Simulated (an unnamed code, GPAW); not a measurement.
**Polarisability and absorbance of two-dimensional NiSe2 (model structure)**

A sheet has no bulk dielectric constant, so the results for NiSe2 (model structure) are given per area. The cell was made here by substitution or stacking, whether or not such a phase is known. The cell is first relaxed with the unnamed code.

Method: DFT, PBE, plane-wave PAW (GPAW data sets), scalar-relativistic, RPA, optical limit, in GPAW 26.7.0.

## Step 1: The structure

The cell holds 3 atoms: 2 Se and 1 Ni. Cell: a = 3.617 Å, b = 3.617 Å, c = 28.717 Å, α = 90.0°, β = 90.0°, γ = 120.0°. All Pt replaced by Ni in a single layer of PtSe2. Vacuum lies along c. The height across the vacuum is the one that the program set for its solve, not the one typed.

As a file:

```cif
data_structure
_symmetry_space_group_name_H-M 'P 1'
_symmetry_Int_Tables_number 1
_cell_length_a 3.6170
_cell_length_b 3.6170
_cell_length_c 28.7166
_cell_angle_alpha 90.000
_cell_angle_beta 90.000
_cell_angle_gamma 120.000
_cell_volume 325.36
loop_
_atom_site_label
_atom_site_type_symbol
_atom_site_fract_x
_atom_site_fract_y
_atom_site_fract_z
_atom_site_occupancy
Se1 Se 0.00000 0.00000 0.36546 1
Se2 Se 0.66667 0.33333 0.27985 1
Ni3 Ni 0.33333 0.66667 0.32265 1
```

## Step 2: Relaxation

The structure was built or cut out here, so it is relaxed before any spectrum is computed.

This step: DFT, PBE, plane-wave PAW, default files, scalar-relativistic, relaxation (unnamed code).

input.yaml

```yaml
crystal:
  lattice:
    - [3.6170340371, 0.0, 0.0]
    - [-1.8085170186, 3.1324433625, 0.0]
    - [0.0, 0.0, 18.531]
  atoms:
    - { symbol: Se, position: [0.0, 0.0, 0.56632942] }
    - { symbol: Se, position: [0.6666666667, 0.3333333333, 0.43367058] }
    - { symbol: Ni, position: [0.3333333333, 0.6666666667, 0.5], spin: 1.0 }
  periodic: [true, true, false]
magnetization:
  spin_polarized: true
kpoints:
  mp_grid: { grid: [7, 7, 1] }
scf:
  occupations: { method: fermi_dirac, width: 0.05 }
hamiltonian:
  xc: pbe
output:
  forces: true
  stress: true
relax:
  f_tol: 0.02
  max_steps: 50
  cell: {}
```

The run is started by

```
$ dft run input.yaml --threads 1 --pin off --max-ram 4096MiB --backend cpu --events-out ev --progress --plain --runs-dir out
```

Numbers of over 12 decimals in the logs are rounded to 6 here.

The program printed:

```text
Warning: crystal.periodic: the lattice vector that does not repeat stood 0.000° off the slab's normal, 18.531 Å along it as the deck builds it. The run solves the slab on a vector along the normal, 28.717 Å long, with every atom where it was (on the deck's vector they left 16.07 Å outside them, and the widest stretch free of ions among them is 1.23 Å). A fractional position that the run reports is one of the run's ce [...]
crystal.periodic: the lattice vector that does not repeat stood 0.000° off the slab's normal, 18.531 Å along it as the deck builds it. The run solves the slab on a vector along the normal, 28.717 Å long, with every atom where it was (on the deck's vector they left 16.07 Å outside them, and the widest stretch free of ions among them is 1.23 Å). A fractional position that the run reports is one of the run's cell, which [...]
Engine: dft, x86_64-unknown-linux-gnu
Pseudopotentials: kind: paw
Pseudopotential: Se, paw, valence charge 16, recommended cutoff 420 eV (normal), Se.paw
Pseudopotential: Ni, paw, valence charge 18, recommended cutoff 420 eV (normal), Ni.paw
Functional definition: PBE
  parameter kappa = 0.804
  parameter beta = 0.066725
  exchange = pbe_x(kappa = kappa, mu = beta*pi^2/3)
  correlation = pbe_c(beta = beta)
Crystal: 3 atoms, lattice volume = 325.364 Å³
Basis set: ecut = 420 eV, 6275 PW (Γ), exchange–correlation on 50×50×384 points (8 copies of the dense FFT grid, shifted against one another)
Bands: 31, of which v1, the nominal top of the filled ones, is band 25 counted from 1 (24 counted from 0)
Symmetry: 12 space group operations
Space group: P-3m1 (ITA 164), of the structure as read, at distance tolerance 6.9e-5 Å
Magnetic group: BNS 164.85 (UNI 1315), of the structure as read, at distance tolerance 6.9e-5 Å
k-points: 8 of 49
Non-local potential: Se, projectors of the file, l = 0: 2, l = 1: 2, l = 2: 3, l = 3: 1
Non-local potential: Ni, projectors of the file, l = 0: 3, l = 1: 2, l = 2: 3, l = 3: 1
PAW form: soft (Blöchl's): semilocal exchange-correlation on the pseudo side does not see the compensation charge
PAW one-centre angular grid: Se, 590 points (default); XC on 64 Gauss nodes
PAW one-centre angular grid: Ni, 590 points (default); XC on 64 Gauss nodes
Initial density: superposition of atomic densities (neutral atoms: chi_scale 0, normalization atom)
Starting moments: Σ|m| = 1 μB on 1 of 3 sites
Initial wavefunctions: pseudopotential atomic-orbital guess
Functional: x = pbe(κ = 0.804, μ = 0.219515), c = pbe(β = 0.066725)
iter 1 solved again at ethr=1.15e-3 eV; its pass at ethr=3.10e-3 eV (dr2=5.73e-1 eV) is discarded
SCF iter   1: F=—  HF=-16777.114517 eV  |F-HF|=—  |Δ(HF+E_count)|=         —  Δρ=1.75e-2 (↑1.54e-2 ↓1.75e-2)  dr2=5.86e-1  dr2_m=5.33e-1  M=0.011 μB ∫|m|=0.887 μB  β_m=0.30  ethr=1.15e-3  ⟨swp⟩=2.0  Hψ=3999  notcnv=0
Mixer restart at iter 1: flushing history
preconditioner: auto → Resta (q_TF=auto, 1.997 Å⁻¹)  ε∞=2.1  [insulator: Δε(μ)=0.359 eV  Ē_g=9.308 eV  σ=0.050 eV  W_gap=0.95  n_scr=18 (ndim 8)  ℏωp=9.7 eV  f_vac=0.783  D(μ)=0.22/eV (n_scr^D=2)  ε∞_Penn≈2.1  vacuum switching on, ρ_ref=6.3e-3 e/Å³]
spin=Collinear: Resta preconditioning applied to the charge; magnetization (m = ρ↑ − ρ↓) channel mixes plain (no charge-response kernel on spin).
SCF iter   2: F=—  HF=-16777.568951 eV  |F-HF|=—  |Δ(HF+E_count)|=   4.54e-1  Δρ=1.55e-2 (↑1.01e-2 ↓1.55e-2)  dr2=3.94e-1  dr2_m=3.68e-1  M=0.003 μB ∫|m|=0.771 μB  β_m=0.65  ethr=1.15e-3  ⟨swp⟩=4.1  Hψ=717  notcnv=0  defer=2
SCF iter   3: F=—  HF=-16779.001994 eV  |F-HF|=—  |Δ(HF+E_count)|=    1.43e0  Δρ=2.15e-2 (↑2.15e-2 ↓1.18e-2)  dr2=2.50e0  dr2_m=7.20e-2  M=0.000 μB ∫|m|=0.404 μB  β_m=0.28  ethr=7.88e-4  ⟨swp⟩=6.0  Hψ=1515  notcnv=0  defer=5  recentre
SCF iter   4: F=—  HF=-16778.384036 eV  |F-HF|=—  |Δ(HF+E_count)|=   6.18e-1  Δρ=7.61e-3 (↑5.89e-3 ↓7.61e-3)  dr2=5.72e-2  dr2_m=1.22e-1  M=0.001 μB ∫|m|=0.493 μB  β_m=0.58  ethr=7.88e-4  ⟨swp⟩=3.9  Hψ=1369  notcnv=0  defer=5
SCF iter   5: F=—  HF=-16778.574076 eV  |F-HF|=—  |Δ(HF+E_count)|=         —  Δρ=3.07e-3 (↑3.07e-3 ↓1.26e-3)  dr2=2.12e-2  dr2_m=1.01e-2  M=-0.001 μB ∫|m|=0.099 μB  β_m=0.58  ethr=1.14e-4  ⟨swp⟩=4.1  Hψ=1283  notcnv=0  defer=5
SCF iter   6: F=—  HF=-16778.576964 eV  |F-HF|=—  |Δ(HF+E_count)|=   2.89e-3  Δρ=1.52e-3 (↑1.52e-3 ↓8.80e-4)  dr2=1.48e-2  dr2_m=8.12e-4  M=-0.000 μB ∫|m|=0.044 μB  β_m=0.73  ethr=4.23e-5  ⟨swp⟩=2.0  Hψ=655  notcnv=0  defer=5
SCF iter   7: F=—  HF=-16778.582402 eV  |F-HF|=—  |Δ(HF+E_count)|=   5.44e-3  Δρ=7.89e-4 (↑7.89e-4 ↓1.95e-4)  dr2=2.33e-3  dr2_m=2.82e-4  M=-0.000 μB ∫|m|=0.015 μB  β_m=0.78  ethr=2.96e-5  ⟨swp⟩=2.8  Hψ=726  notcnv=0  defer=5
SCF iter   8: F=—  HF=-16778.582271 eV  |F-HF|=—  |Δ(HF+E_count)|=   1.31e-4  Δρ=1.33e-4 (↑1.39e-5 ↓1.33e-4)  dr2=6.96e-5  dr2_m=1.24e-5  M=0.000 μB ∫|m|=0.002 μB  β_m=0.85  ethr=4.66e-6  ⟨swp⟩=2.3  Hψ=693  notcnv=0  defer=5
SCF iter   9: F=—  HF=-16778.582264 eV  |F-HF|=—  |Δ(HF+E_count)|=   7.01e-6  Δρ=7.10e-5 (↑1.80e-5 ↓7.10e-5)  dr2=2.32e-5  dr2_m=2.23e-6  M=-0.000 μB ∫|m|=0.001 μB  β_m=0.79  ethr=1.39e-7  ⟨swp⟩=3.2  Hψ=1045  notcnv=0  defer=5
SCF iter  10: F=—  HF=-16778.582264 eV  |F-HF|=—  |Δ(HF+E_count)|=   2.76e-7  Δρ=3.99e-5 (↑8.86e-6 ↓3.99e-5)  dr2=6.62e-6  dr2_m=7.77e-7  M=-0.000 μB ∫|m|=0.001 μB  β_m=0.81  ethr=4.63e-8  ⟨swp⟩=2.1  Hψ=670  notcnv=0  defer=5
SCF iter  11: F=—  HF=-16778.582264 eV  |F-HF|=—  |Δ(HF+E_count)|=   4.12e-7  Δρ=6.90e-6 (↑2.36e-6 ↓6.90e-6)  dr2=8.87e-8  dr2_m=5.24e-8  M=-0.000 μB ∫|m|=0.000 μB  β_m=0.77  ethr=1.32e-8  ⟨swp⟩=2.5  Hψ=660  notcnv=0  defer=5
SCF iter  12: F=—  HF=-16778.582264 eV  |F-HF|=—  |Δ(HF+E_count)|=   3.55e-8  Δρ=4.53e-7 (↑4.53e-7 ↓4.22e-7)  dr2=2.29e-9  dr2_m=3.29e-10  M=-0.000 μB ∫|m|=0.000 μB  β_m=0.76  ethr=1.77e-10  ⟨swp⟩=2.9  Hψ=905  notcnv=0  defer=5
SCF iter  13: F=-16778.582264 eV  HF=-16778.582264 eV  |F-HF|=1.23e-9  |Δ(HF+E_count)|=  2.04e-10  Δρ=4.13e-7 (↑3.55e-7 ↓4.13e-7)  dr2=2.15e-9  dr2_m=1.03e-11  M=-0.000 μB ∫|m|=0.000 μB  ethr=4.58e-12  ⟨swp⟩=2.0  Hψ=1829  notcnv=0
WARN: the starting moments were not kept: the SCF closed with an absolute magnetisation of 2.5e-6 μB, where they sum to 1 μB in size (1 site). That is at most 0.1 of that sum. Measured as dr2_m measures the in/out step, that magnetisation stands 6.6e-13 eV from none, at or under the dr2_threshold of 1.0e-7 eV: it is no larger than a step whose dr2_m would equal this threshold. The system may hold no moment; this SCF  [...]
SCF 1 converged in 13 iterations: F = -16778.582264 eV  dr2 = 2.15e-9
[...]
relax step   4: F+E_penalty+E_count = -16778.61625205 eV  Δ(F+E_penalty+E_count) = -5.188e-5 eV  max|allowed force component| = 2.360e-2 eV/Å  Δτ_max = 0.0069 Å  P = +0.044 N/m  Ω = 311.569 Å³  energy of the carried Pulay correction = +2.994e-4 eV  fix = [c, alpha, beta]  reactions: c +0.000 N/m  (8 SCF iters, dr2 threshold 5.75e-9 eV, accepted)
[...]
relax step   5: F+E_penalty+E_count = -16778.61631246 eV  Δ(F+E_penalty+E_count) = -6.041e-5 eV  max|allowed force component| = 7.899e-6 eV/Å  Δτ_max = 0.0027 Å  P = -0.002 N/m  Ω = 311.455 Å³  energy of the carried Pulay correction = +3.020e-4 eV  fix = [c, alpha, beta]  reactions: c -0.000 N/m  (8 SCF iters, dr2 threshold 3.48e-8 eV, accepted)
Basis set: ecut = 420 eV, 6065 PW (Γ), exchange–correlation on 48×48×384 points (8 copies of the dense FFT grid, shifted against one another)
Initial wavefunctions: pseudopotential atomic-orbital guess (no wavefunctions were taken with the density)
iter 1 solved again at ethr=6.76e-7 eV; its pass at ethr=3.10e-3 eV (dr2=3.38e-4 eV) is discarded
SCF iter   1: F=—  HF=-16778.615909 eV  |F-HF|=—  |Δ(HF+E_count)|=         —  Δρ=1.53e-5 (↑1.53e-5 ↓1.53e-5)  dr2=2.50e-6  dr2_m=4.11e-13  M=0.000 μB ∫|m|=0.000 μB  β_m=0.65  ethr=6.76e-7  ⟨swp⟩=5.2  Hψ=4556  notcnv=0
preconditioner: auto → Resta (q_TF=auto, 2.011 Å⁻¹)  ε∞=2.1  [insulator: Δε(μ)=0.328 eV  Ē_g=9.314 eV  σ=0.050 eV  W_gap=0.91  n_scr=18 (ndim 8)  ℏωp=9.9 eV  f_vac=0.786  D(μ)=0.22/eV (n_scr^D=2)  ε∞_Penn≈2.1  vacuum switching on, ρ_ref=6.3e-3 e/Å³]
spin=Collinear: Resta preconditioning applied to the charge; magnetization (m = ρ↑ − ρ↓) channel mixes plain (no charge-response kernel on spin).
SCF iter   2: F=—  HF=-16778.615970 eV  |F-HF|=—  |Δ(HF+E_count)|=   6.13e-5  Δρ=6.88e-6 (↑6.87e-6 ↓6.88e-6)  dr2=4.95e-7  dr2_m=3.65e-14  M=0.000 μB ∫|m|=0.000 μB  β_m=0.46  ethr=5.00e-9  ⟨swp⟩=3.2  Hψ=1096  notcnv=0
SCF iter   3: F=—  HF=-16778.615971 eV  |F-HF|=—  |Δ(HF+E_count)|=   5.09e-7  Δρ=5.79e-6 (↑5.79e-6 ↓5.79e-6)  dr2=2.18e-7  dr2_m=8.93e-15  M=0.000 μB ∫|m|=0.000 μB  β_m=0.44  ethr=9.91e-10  ⟨swp⟩=3.1  Hψ=1101  notcnv=0
SCF iter   4: F=—  HF=-16778.615971 eV  |F-HF|=—  |Δ(HF+E_count)|=   2.81e-8  Δρ=2.13e-6 (↑2.10e-6 ↓2.13e-6)  dr2=4.39e-8  dr2_m=6.32e-13  M=-0.000 μB ∫|m|=0.000 μB  β_m=0.41  ethr=4.36e-10  ⟨swp⟩=3.1  Hψ=794  notcnv=0
SCF iter   5: F=—  HF=-16778.615971 eV  |F-HF|=—  |Δ(HF+E_count)|=   1.30e-7  Δρ=2.44e-6 (↑2.44e-6 ↓2.43e-6)  dr2=6.78e-8  dr2_m=1.96e-13  M=0.000 μB ∫|m|=0.000 μB  β_m=0.70  ethr=8.78e-11  ⟨swp⟩=2.9  Hψ=741  notcnv=0
SCF iter   6: F=—  HF=-16778.615971 eV  |F-HF|=—  |Δ(HF+E_count)|=   2.60e-7  Δρ=1.72e-6 (↑1.64e-6 ↓1.72e-6)  dr2=2.76e-8  dr2_m=3.86e-12  M=-0.000 μB ∫|m|=0.000 μB  β_m=0.64  ethr=8.78e-11  ⟨swp⟩=3.0  Hψ=1053  notcnv=0
SCF iter   7: F=—  HF=-16778.615971 eV  |F-HF|=—  |Δ(HF+E_count)|=   2.00e-8  Δρ=5.38e-7 (↑4.82e-7 ↓5.38e-7)  dr2=2.76e-9  dr2_m=2.47e-12  M=-0.000 μB ∫|m|=0.000 μB  β_m=0.81  ethr=5.53e-11  ⟨swp⟩=2.9  Hψ=960  notcnv=0
SCF iter   8: F=—  HF=-16778.615971 eV  |F-HF|=—  |Δ(HF+E_count)|=  6.18e-11  Δρ=1.61e-7 (↑1.61e-7 ↓1.39e-7)  dr2=2.32e-10  dr2_m=3.54e-13  M=-0.000 μB ∫|m|=0.000 μB  β_m=0.86  ethr=5.53e-12  ⟨swp⟩=3.1  Hψ=1085  notcnv=0
SCF iter   9: F=—  HF=-16778.615971 eV  |F-HF|=—  |Δ(HF+E_count)|=  3.60e-10  Δρ=6.31e-8 (↑6.31e-8 ↓5.38e-8)  dr2=4.02e-11  dr2_m=6.52e-14  M=-0.000 μB ∫|m|=0.000 μB  β_m=0.92  ethr=1.00e-12  ⟨swp⟩=3.1  Hψ=805  notcnv=0
SCF iter  10: F=—  HF=-16778.615971 eV  |F-HF|=—  |Δ(HF+E_count)|=  1.06e-10  Δρ=8.38e-9 (↑5.75e-9 ↓8.38e-9)  dr2=3.62e-13  dr2_m=5.36e-15  M=-0.000 μB ∫|m|=0.000 μB  β_m=0.96  ethr=1.00e-12  ⟨swp⟩=2.3  Hψ=663  notcnv=0
SCF iter  11: F=-16778.615971 eV  HF=-16778.615971 eV  |F-HF|=4.37e-11  |Δ(HF+E_count)|=  9.82e-11  Δρ=2.67e-9 (↑2.62e-9 ↓2.67e-9)  dr2=6.03e-14  dr2_m=3.16e-17  M=0.000 μB ∫|m|=0.000 μB  ethr=1.00e-12  ⟨swp⟩=6.9  Hψ=2508  notcnv=0
the starting moments were not kept: the SCF closed with an absolute magnetisation of 4.7e-9 μB, where they sum to 1 μB in size (1 site). That is at most 0.1 of that sum. Measured as dr2_m measures the in/out step, that magnetisation stands 1.2e-17 eV from none, at or under the dr2_threshold of 1.9e-11 eV: it is no larger than a step whose dr2_m would equal this threshold.
SCF 6 converged in 11 iterations: F = -16778.615971 eV  dr2 = 6.03e-14
relax step   6: F+E_penalty+E_count = -16778.61597139 eV  Δ(F+E_penalty+E_count) = +3.411e-4 eV  max|allowed force component| = 1.043e-4 eV/Å  Δτ_max = 0.0000 Å  P = +0.002 N/m  Ω = 311.455 Å³  fix = [c, alpha, beta]  reactions: c +0.000 N/m  stress off target by 1.59e-3 N/m on what of the cell is left free  SCF on the basis re-selected at this cell (its energy is not comparable with the rows above)  (11 SCF iters)
basis re-selected at this cell: Δ(F+E_penalty+E_count) = +3.411e-4 eV, ΔP = +0.003 N/m vs the last step (what re-selecting the basis moved, of the pressure what is left beyond the Pulay correction that the steps carried, after the strain that the cell walked since its last selection, with what the two solves' SCF thresholds leave and, on support functions, any second-order correction that the steps lacked; it is no measure of the basis error at this ecutwfc). The dense FFT grid was sized anew with the basis: this SCF ran on 24×24×192 points, the steps before it on 25×25×192, so part of this shift can come from that change (see relax.cell in the input reference). [rest of the remark cut]
SCF converged after 11 iterations
Magnetization: 0.0000 μB (25.0000 up, 25.0000 down)
Absolute magnetization: 0.0000 μB (∫|ρ↑−ρ↓|, with the PAW one-centre terms)
Spin contamination: 0.0000 ħ² per cell (⟨S²⟩ above its minimum at these occupations)
Per-site moments (μB) at R_I (Å): [(-3.4888562646451973e-10, 0.985846), (-3.4888563681750034e-10, 0.985846), (1.9161843131950565e-9, 0.985846)]
Free energy (F): -16778.615971 eV
Harris-Foulkes:  -16778.615971 eV  (|F-HF|=4.37e-11)
Internal energy: -16778.613366 eV  (E = F + TS)
E sigma→0 (E₀):  -16778.614669 eV
Entropy (-TS):   -0.002605 eV (-0.868 meV/atom)
Fermi energy:    -4.910658 eV
--- Per-component energies (eV) ---
  E_band       = -1910.869236
  E_kinetic    = 517.777185
  E_local      = -132395.509392  (includes V_loc(G=0)·N_el)
  E_nonlocal   = -556.340814
  E_hartree    = 65457.290778
  E_xc         = -292.505589
  E_vxc        = -304.756968  (∫ρ·V_xc dr)
  E_paw        = -5451.905967  (= ΣΔE_a)
  E_vpaw       = -86.620138  (= ΣTr[D̂ρ^β])
  E_aug_tail   = -0.000639  (compensation charges beyond the density's cutoff)
  E_ewald      = 55942.581072
  E_smearing   = -0.002605  (= −TS)
  E_closure    = -0.000000  (closes the sum)
  Σ components = -16778.615971   (vs F -16778.615971, Δ=0.00e0)
--- Forces (eV/Å), atoms counted from 1 ---
  atom   1  Se     0.00000000     0.00000000     0.00010433
  atom   2  Se    -0.00000000    -0.00000000    -0.00010433
  atom   3  Ni    -0.00000000     0.00000000     0.00000000
  max |Σ_I F_I| component: 2.89e-19 eV/Å
--- 2D stress c σ (N/m, compression-positive) ---
        0.001590      -0.000000       0.000000
       -0.000000       0.001590      -0.000000
        0.000000      -0.000000       0.000000
  P = ½ c Tr σ = 0.0016 N/m
--- Relaxed structure (5 steps of the walk, 5 accepted, 1 SCFs on fresh bases) ---
  F+E_penalty+E_count = -16778.61597139 eV   max|allowed force component| = 1.043e-4 eV/Å   (the final SCF, on the basis selected at the relaxed cell)
  cell:  # Å, volume = 311.4545 Å³
    - [3.538877, 2.8243750280565195e-11, 0]
    - [-1.769439, 3.064757, 0]
    - [0, 0, 28.71660192808]
  atoms:
    - { symbol: Se, position: [-1.8949519192258262e-19, -1.8949519192258373e-19, 0.365828] }
    - { symbol: Se, position: [0.666667, 0.333333, 0.279478] }
    - { symbol: Ni, position: [0.333333, 0.666667, 0.322653] }
```

Wall time 68 s (1 thread of Intel Xeon Platinum 8259CL at 2.50GHz (Skylake/Cascade Lake), shared host); peak memory 0.67 GiB.

With the open boundary the program solves in a cell lengthened to 28.7 Å along the normal; volumes below are of that cell.

Relaxation path:

| step | energy less that of the first step (eV) | largest force component (eV/Å) | volume (Å³) |
| --- | --- | --- | --- |
| 1 | 0.0000 | 0.2450 | 325.36 |
| 2 | -0.0291 | 0.0702 | 316.92 |
| 3 | -0.0339 | 0.0186 | 310.63 |
| 4 | -0.0340 | 0.0236 | 311.57 |
| 5 | -0.0340 | 0.0000 | 311.45 |
| 6* | -0.0337 | 0.0001 | 311.45 |

Relaxation steps marked * repeat the geometry before them on a plane-wave basis chosen anew for their cell, so energy and pressure can jump there.

The run keeps the 12 symmetry operations that it works with, so distortions that break them were not tested.

| cell as run | before | after | change |
| --- | --- | --- | --- |
| a (Å) | 3.617 | 3.539 | -2.2 % |
| b (Å) | 3.617 | 3.539 | -2.2 % |

The atoms that moved most (Å, along periodic axes as changes of fractional coordinates times the final cell, across vacuum about the mean position):

| atom | dx | dy | dz | length |
| --- | --- | --- | --- | --- |
| Se1 | 0.000 | 0.000 | 0.011 | 0.011 |
| Se2 | 0.000 | 0.000 | -0.011 | 0.011 |

Final coordinates:

```xyz
3
Lattice="3.5389 0.0000 0.0000 -1.7694 3.0648 0.0000 0.0000 0.0000 28.7166" Properties=species:S:1:pos:R:3
Se    0.0000    0.0000   10.5053
Se    1.7694    1.0216    8.0257
Ni    0.0000    2.0432    9.2655
```

The relaxation ends with a largest force component of 1.0e-4 eV/Å. No moment survives the cycle: this start ends non-magnetic.

(Continued in part 2 of 2.)

[Machine, clock and banner lines and Python warnings are left out of the logs.]

[Logs are printed without paths, hosts, clocks, repeated set-up lines and the standing remarks that a program may print on its own settings, such as how far it seeks lower states.]

[Hosts, paths, dates, database ids (printed as entryN), source tags and the programs' standing remarks are cut or masked in the printed files.]
